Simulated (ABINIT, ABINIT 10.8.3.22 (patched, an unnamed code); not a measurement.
# AlAs (F-43m): changed settings of a GW run in ABINIT

What do changed inputs do to GW on AlAs (F-43m)?

Method: LDA and many-body steps on it, plane waves, in ABINIT 10.8.3.22 (patched build).

Most raw output is cut from this account.

### Step 1. Set-up

Symmetry: F-43m, No. 216, cubic system. The conventional cell has a = 5.661 Å, b = 5.661 Å, c = 5.661 Å, α = 90.00°, β = 90.00°, γ = 90.00°. Nearest to Al lie 4 As at 2.45 Å. Nearest to As lie 4 Al at 2.45 Å. Farther neighbours are not listed.

The cell and positions come from the Crystallography Open Database and are kept as given unless a step says otherwise.

### Step 2. Screening, 4×4×4 mesh, 39 bands, screening to 114.3 eV

This step: ABINIT 10.8.3.22 (patched build); RPA screening on LDA, plane waves, norm-conserving pseudopotentials.

The RPA dielectric matrix is built and inverted for each q.

run.abi reads:

```
acell 3*1.0 Angstrom
rprim 
  -0.000000000000 2.830400000000 2.830400000000
  2.830400000000 0.000000000000 2.830400000000
  2.830400000000 2.830400000000 0.000000000000
ntypat 2
znucl 13 33
natom 2
typat 1 2
xred 
  0.000000000000 0.000000000000 0.000000000000
  0.250000000000 0.250000000000 0.250000000000
pp_dirpath "pseudos"
pseudos "Al.upf, As.upf"
ecut 34
ngkpt 4 4 4
nshiftk 1
shiftk 0 0 0
kptopt 1
chksymbreak 0
istwfk *1
occopt 1
irdwfk 1
optdriver 3
nband 39
ecuteps 4.2
inclvkb 2
awtr 1
symchi 1
indata_prefix "in"
outdata_prefix "out"
tmpdata_prefix "tmp"
```

Launch:

```
$ abinit run.abi > log
```

Elapsed: 16 s, on 1 MPI rank of Intel Xeon Platinum 8375C at 2.90GHz (Ice Lake), shared host; peak memory 0.18 GiB.

Numbers from this step:

| Property | Result |
| --- | --- |
| ε∞ with local fields, on this mesh, along the program's q direction | 15.63 |
| the same without local fields | 17.54 |
| plasma frequency | 23.39 eV |
| plane waves in the screening matrix | 137 |

Local fields lower ε∞ by 11 %. On a Γ-centred mesh this coarse the value itself is usually too large, while a short band sum pulls it down.

### Step 3. Base

The self-energy is evaluated for the states that the input lists, and the levels follow from it, in one-shot runs by the linearised quasiparticle equation.

This step: G0W0 on LDA, plane waves, norm-conserving pseudopotentials.

Edit run.abi of step 2 so:

```diff
@@ -23,8 +23,17 @@
 irdwfk 1
-optdriver 3
+optdriver 4
 nband 39
+gwcalctyp 0
+ecutsigx 34
+symsigma 1
+nkptgw 2
+kptgw 
+  0.0000000000 0.0000000000 0.0000000000
+  0.5000000000 0.5000000000 0.0000000000
+bdgw 
+  7 13
+  8 11
 ecuteps 4.2
-inclvkb 2
-awtr 1
-symchi 1
+irdscr 1
+ppmodel 1
 indata_prefix "in"
```

Launch:

```
$ abinit run.abi > log
```

Wall time 6.8 s (1 MPI rank); peak memory 0.18 GiB.

This step gave:

```
G0W0 gap on the points computed              : 2.205 eV
starting gap on the mesh                     : 1.351 eV
k of the valence top                         : 0, 0, 0
k of the conduction bottom                   : 0.5, 0.5, 0
Z at the valence top                         : 0.785
Z at the conduction bottom                   : 0.801
least direct G0W0 gap on the computed points : 2.883 eV
```

The gap on the mesh goes from 1.35 eV to 2.20 eV, a correction of +0.85 eV.

### Step 4. Exchange cutoff

Edit run.abi of step 3 so:

```diff
@@ -26,3 +26,3 @@
 gwcalctyp 0
-ecutsigx 34
+ecutsigx 68
 symsigma 1
```

Launch:

```
$ abinit run.abi > log
```

Run time: 7.6 s. Hardware: 1 MPI rank; peak memory 0.28 GiB.

This step gave:

```
G0W0 gap on the points computed              : 2.201 eV
starting gap on the mesh                     : 1.351 eV
k of the valence top                         : 0, 0, 0
k of the conduction bottom                   : 0.5, 0.5, 0
Z at the valence top                         : 0.785
Z at the conduction bottom                   : 0.801
least direct G0W0 gap on the computed points : 2.882 eV
```

### Step 5. Exchange cutoff of one hartree

Edit run.abi of step 4 so:

```diff
@@ -26,3 +26,3 @@
 gwcalctyp 0
-ecutsigx 68
+ecutsigx 1
 symsigma 1
```

Launch:

```
$ abinit run.abi > log
```

Wall time 2.5 s (1 MPI rank); peak memory 0.15 GiB.

The run ended normally, though the input holds a fault or crude settings.

The fault put into this input: exchange cutoff of one hartree. It printed a gap of 0.42 eV, an artefact of the input.

### Step 6. Side by side

Times are wall times on 1 MPI rank of Intel Xeon Platinum 8375C at 2.90GHz (Ice Lake), shared host, good to a factor of about two. A run's time includes the screening step that it read.

```
            run   mesh  bands  screening cutoff (eV)  DFT gap (eV)  gap on the mesh (eV)  direct (eV)  ε∞ used  time
           base  4×4×4     39                  114.3         1.351                 2.205        2.883    15.63  23 s
exchange cutoff  4×4×4     39                  114.3         1.351                 2.201        2.882    15.63  24 s
```

### Step 7. What came out

| Property | Result |
| --- | --- |
| base | 2.205 eV |
| exchange cutoff | 2.201 eV |
| known limits | not at the basis limit; exchange with frozen shells missing; no spin-orbit coupling; coarse k mesh |

What this shows: Exchange cutoff: −0.004 eV against base (keys changed: ecutsigx). Bands and cutoff are finite, so the gap is not at the basis limit. The miss can reach some tenths of an eV and take either sign; the mesh is an error of its own. In the G0W0 runs levels were corrected at 2 k points alone, so a gap called «on the mesh» is the least over those, and an edge elsewhere would be missed. The 4×4×4 mesh is coarse for this cell, which bears on the long-range parts of exchange and screening. The norm-conserving file of at least one element keeps a d shell over frozen s and p shells of the same row. Exchange with those shells is missing from the self-energy, an error of 0.3 to 0.9 eV in cases checked, whose sign depends on which edge lies on those atoms. The many-body steps are scalar-relativistic: spin-orbit coupling is not in them.

[Paths, hosts, dates, memory and timing lines, banners, echoed tables and standing remarks are left out of the program output.]

[Logs are printed without paths, hosts, clocks, repeated set-up lines and the standing remarks that a program may print on its own settings, such as how far it seeks lower states.]

[Runs of the session that timed out or met a known fault of the program may be left out.]

[Hosts, paths, dates, database ids (printed as entryN), source tags and the programs' standing remarks are cut or masked in the printed files.]

[G0W0 gaps are taken among the corrected bands and points alone; a level outside them can change the order at an edge.]

[Where the unnamed code stands beside ABINIT at settings called matched, ABINIT's density can come from a denser mesh and the files from another edition; pairs whose starting gaps differed by over 0.03 eV were left out, so agreement reads better than it is.]
